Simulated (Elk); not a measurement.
# Which kernel shows the exciton? All-electron spectra of CsI (Fm-3m), part 2 of 2

Wanted: ε₂ and ε(0) of CsI (Fm-3m) at five levels, with cost.

Elk 11.2.3 (patched build); LDA with a scissors shift, linear response and BSE, all-electron APW+lo. Known limits of the many-body steps: not at the basis limit; coarse k mesh; bindings not settled in the k mesh.

So far. Step 8 (Adiabatic LDA kernel): ε(0) = 2.50, tallest peak 5.18 at 8.05 eV. Step 10 (BSE): ε(0) = 2.07, tallest peak 5.56 at 4.50 eV; lowest state 4.468 eV.

**11. BSE, triplet (no exchange term)**

Level of this step: Bethe-Salpeter equation on LDA with a scissors shift, all-electron APW+lo (Elk).

elk.in

```
tasks
  185
  186
  187

xctype
  3

rgkmax
  8.5

gmaxvr
  18.0

lmaxapw
  10

lmaxo
  8

nxlo
  2

lorbcnd
  .true.

autolinengy
  .true.

tshift
  .false.

ngridk
  2 2 2

vkloff
  0.05 0.15 0.25

nempty
  10

swidth
  0.00551

scissor
  0.08334

gmaxrf
  2.5

wplot
  296 100 0
  0.0 0.5441

optcomp
  1 1
  2 2
  3 3

nvbse
  3

ncbse
  3

hxbse
  .false.

sppath
  './'

avec
  -0.0000000000 7.3795340607 7.3795340607
  7.3795340607 0.0000000000 7.3795340607
  7.3795340607 7.3795340607 0.0000000000

atoms
  2
  'Cs.in'
  1
  0.0000000000 0.0000000000 0.0000000000
  'I.in'
  1
  0.5000000000 0.5000000000 0.5000000000
```

Run with:

```console
> OMP_NUM_THREADS=4 elk > log
```

Numbers of over 12 decimals in the logs are rounded to 6 here.

What it wrote:

```text
┌─────────────────────────────────┐
│ Elk code version 11.2.3 started │
└─────────────────────────────────┘

┌────────────────────┐
│ Current task : 185 │
└────────────────────┘

Info(writehmlbse): setting up BSE Hamiltonian matrix
Info(hmldbse): 1 of 8 k-points
Info(hmldbse): 3 of 8 k-points
[... further progress lines ...]

Info(writehmlbse): BSE Hamiltonian matrix written to HMLBSE.OUT

┌────────────────────┐
│ Current task : 186 │
└────────────────────┘
Info(writeevbse): diagonalising the BSE Hamiltonian matrix

Info(writeevbse):
 BSE eigenvectors and eigenvalues written to EVBSE.OUT
 BSE eigenvalues written to EIGVAL_BSE.OUT

┌────────────────────┐
│ Current task : 187 │
└────────────────────┘

Info(dielectric_bse):
 dielectric tensor written to EPSILON_BSE_ij.OUT
 for components
  i = 1, j = 1
  i = 2, j = 2
  i = 3, j = 3

┌──────────────────┐
│ Elk code stopped │
└──────────────────┘
```

Elapsed: 3.2 s, on 4 threads of Arm Neoverse V1, shared host; peak memory 0.25 GiB; 11 s of CPU time.

The lowest triplet lies at 4.380 eV; without spin-orbit coupling triplets are dark, so no spectrum is read.

**12. BSE, no direct term**

elk.in, as its differences from that of step 11:

```diff
@@ -65,3 +65,3 @@
 
-hxbse
+hdbse
   .false.
```

Run with:

```console
> OMP_NUM_THREADS=4 elk > log
```

What it wrote:

```text
┌─────────────────────────────────┐
│ Elk code version 11.2.3 started │
└─────────────────────────────────┘

┌────────────────────┐
│ Current task : 185 │
└────────────────────┘

Info(writehmlbse): setting up BSE Hamiltonian matrix
Info(hmlxbse): 1 of 8 k-points
Info(hmlxbse): 2 of 8 k-points
[... further progress lines ...]

Info(writehmlbse): BSE Hamiltonian matrix written to HMLBSE.OUT

┌────────────────────┐
│ Current task : 186 │
└────────────────────┘
Info(writeevbse): diagonalising the BSE Hamiltonian matrix

Info(writeevbse):
 BSE eigenvectors and eigenvalues written to EVBSE.OUT
 BSE eigenvalues written to EIGVAL_BSE.OUT

┌────────────────────┐
│ Current task : 187 │
└────────────────────┘

Info(dielectric_bse):
 dielectric tensor written to EPSILON_BSE_ij.OUT
 for components
  i = 1, j = 1
  i = 2, j = 2
  i = 3, j = 3

┌──────────────────┐
│ Elk code stopped │
└──────────────────┘
```

Wall time 2.2 s (4 threads); peak memory 0.25 GiB; 7.2 s of CPU time.

ε(0) = 1.76, tallest peak 7.09 at 8.30 eV; lowest state 6.091 eV.

**13. BSE, fewer transitions**

elk.in, as its differences from that of step 12:

```diff
@@ -60,9 +60,6 @@
 nvbse
-  3
+  2
 
 ncbse
-  3
-
-hdbse
-  .false.
+  2
```

Run with:

```console
> OMP_NUM_THREADS=4 elk > log
```

What it wrote:

```text
┌─────────────────────────────────┐
│ Elk code version 11.2.3 started │
└─────────────────────────────────┘

┌────────────────────┐
│ Current task : 185 │
└────────────────────┘

Info(writehmlbse): setting up BSE Hamiltonian matrix
Info(hmlxbse): 1 of 8 k-points
Info(hmlxbse): 2 of 8 k-points
[... further progress lines ...]

Info(writehmlbse): BSE Hamiltonian matrix written to HMLBSE.OUT

┌────────────────────┐
│ Current task : 186 │
└────────────────────┘
Info(writeevbse): diagonalising the BSE Hamiltonian matrix

Info(writeevbse):
 BSE eigenvectors and eigenvalues written to EVBSE.OUT
 BSE eigenvalues written to EIGVAL_BSE.OUT

┌────────────────────┐
│ Current task : 187 │
└────────────────────┘

Info(dielectric_bse):
 dielectric tensor written to EPSILON_BSE_ij.OUT
 for components
  i = 1, j = 1
  i = 2, j = 2
  i = 3, j = 3

┌──────────────────┐
│ Elk code stopped │
└──────────────────┘
```

It took 2.9 s on 4 threads; peak memory 0.26 GiB; 10 s of CPU time.

ε(0) = 1.84, tallest peak 4.99 at 4.50 eV; lowest state 4.491 eV.

**14. BSE, beyond Tamm-Dancoff**

elk.in, as its differences from that of step 13:

```diff
@@ -60,6 +60,9 @@
 nvbse
-  2
+  3
 
 ncbse
-  2
+  3
+
+bsefull
+  .true.
```

Run with:

```console
> OMP_NUM_THREADS=4 elk > log
```

What it wrote:

```text
┌─────────────────────────────────┐
│ Elk code version 11.2.3 started │
└─────────────────────────────────┘

┌────────────────────┐
│ Current task : 185 │
└────────────────────┘

Info(writehmlbse): setting up BSE Hamiltonian matrix
Info(hmlxbse): 1 of 8 k-points
Info(hmlxbse): 4 of 8 k-points
[... further progress lines ...]

Info(writehmlbse): BSE Hamiltonian matrix written to HMLBSE.OUT

┌────────────────────┐
│ Current task : 186 │
└────────────────────┘
Info(writeevbse): diagonalising the BSE Hamiltonian matrix

Info(writeevbse):
 BSE eigenvectors and eigenvalues written to EVBSE.OUT
 BSE eigenvalues written to EIGVAL_BSE.OUT

┌────────────────────┐
│ Current task : 187 │
└────────────────────┘

Info(dielectric_bse):
 dielectric tensor written to EPSILON_BSE_ij.OUT
 for components
  i = 1, j = 1
  i = 2, j = 2
  i = 3, j = 3

┌──────────────────┐
│ Elk code stopped │
└──────────────────┘
```

Wall time 4.5 s (4 threads); peak memory 0.26 GiB.

ε(0) = 2.07, tallest peak 5.57 at 4.50 eV; lowest state 4.467 eV.

**15. BSE, more valence bands than there are**

elk.in, as its differences from that of step 14:

```diff
@@ -60,3 +60,3 @@
 nvbse
-  3
+  200
 
@@ -64,5 +64,2 @@
   3
-
-bsefull
-  .true.
```

Run with:

```console
> OMP_NUM_THREADS=4 elk > log
```

What it wrote:

```text
┌─────────────────────────────────┐
│ Elk code version 11.2.3 started │
└─────────────────────────────────┘

┌────────────────────┐
│ Current task : 185 │
└────────────────────┘

Error(genidxbse): not enough valence states, reduce nvbse
```

Elapsed: 0.75 s, on 4 threads; peak memory 0.2 GiB.

The run stopped with an error after 0.75 s.

The program's words: Error(genidxbse): not enough valence states, reduce nvbse

The fault put into this input: more valence bands than there are.

**16. The spectra together**

All on the shifted 2×2×2 mesh, broadened by 0.15 eV. Times are wall times on 4 threads of Arm Neoverse V1, shared host, good to a factor of about two. BSE times leave out the screening step.

```
                          level  ε(0)  tallest peak (eV)  height  lowest state (eV)  binding (eV)   time
          independent particles  2.75               8.10    6.97                  -             -  1.5 s
          RPA with local fields  2.37               8.25    5.32                  -             -    4 s
               bootstrap kernel  2.76               7.90    6.99                  -             -  6.1 s
           adiabatic LDA kernel  2.50               8.05    5.18                  -             -   10 s
                            BSE  2.07               4.50    5.56              4.468         1.587  3.6 s
BSE, triplet (no exchange term)     -                  -       -              4.380         1.675  3.2 s
            BSE, no direct term  1.76               8.30    7.09              6.091        -0.037  2.2 s
         BSE, fewer transitions  1.84               4.50    4.99              4.491         1.563  2.9 s
       BSE, beyond Tamm-Dancoff  2.07               4.50    5.57              4.467         1.587  4.5 s
```

**17. Summary of results**

```yaml
lda_gap: 3.54 eV
tb09_gap: 5.81 eV (loop not fully converged; the shift rests on it)
lowest_exciton_bse: 4.47 eV (not settled in the k mesh)
kernel_nearest_to_bse: bootstrap kernel
```

Judged by the weight under ε₂ up to 1 eV above the direct gap, bootstrap kernel comes nearest to BSE (62 % of it); the others hold 40 % (independent particles), 35 % (adiabatic LDA kernel) and 29 % (RPA with local fields). BSE puts the lowest exciton at 4.47 eV, 1.59 eV under the least direct gap on this mesh; one mesh cell's Coulomb term is 1.76 eV, so the binding is not shown settled. Local fields lower ε(0) from 2.75 to 2.37. BSE gives 2.07 from its narrow window of bands, against 1.76 without the direct term. No kernel puts its tallest peak under the direct gap; smaller peaks under it are not judged by this test. The variant «triplet (no exchange term)» moves the lowest state by −0.088 eV. The variant «no direct term» moves the lowest state by +1.623 eV. The variant «fewer transitions» moves the lowest state by +0.023 eV. The variant «beyond Tamm-Dancoff» moves the lowest state by under 1 meV. The mesh is coarse, so peak shapes are jagged and only trends between levels carry over. The shifted mesh breaks the symmetry, so axes that should agree can differ.

[Paths, hosts, dates, memory and timing lines, banners, echoed tables and standing remarks are left out of the program output.]

[Logs are printed without paths, hosts, clocks, repeated set-up lines and the standing remarks that a program may print on its own settings, such as how far it seeks lower states.]

[Runs of the session that timed out or met a known fault of the program may be left out.]

[Hosts, paths, dates, database ids (printed as entryN), source tags and the programs' standing remarks are cut or masked in the printed files.]
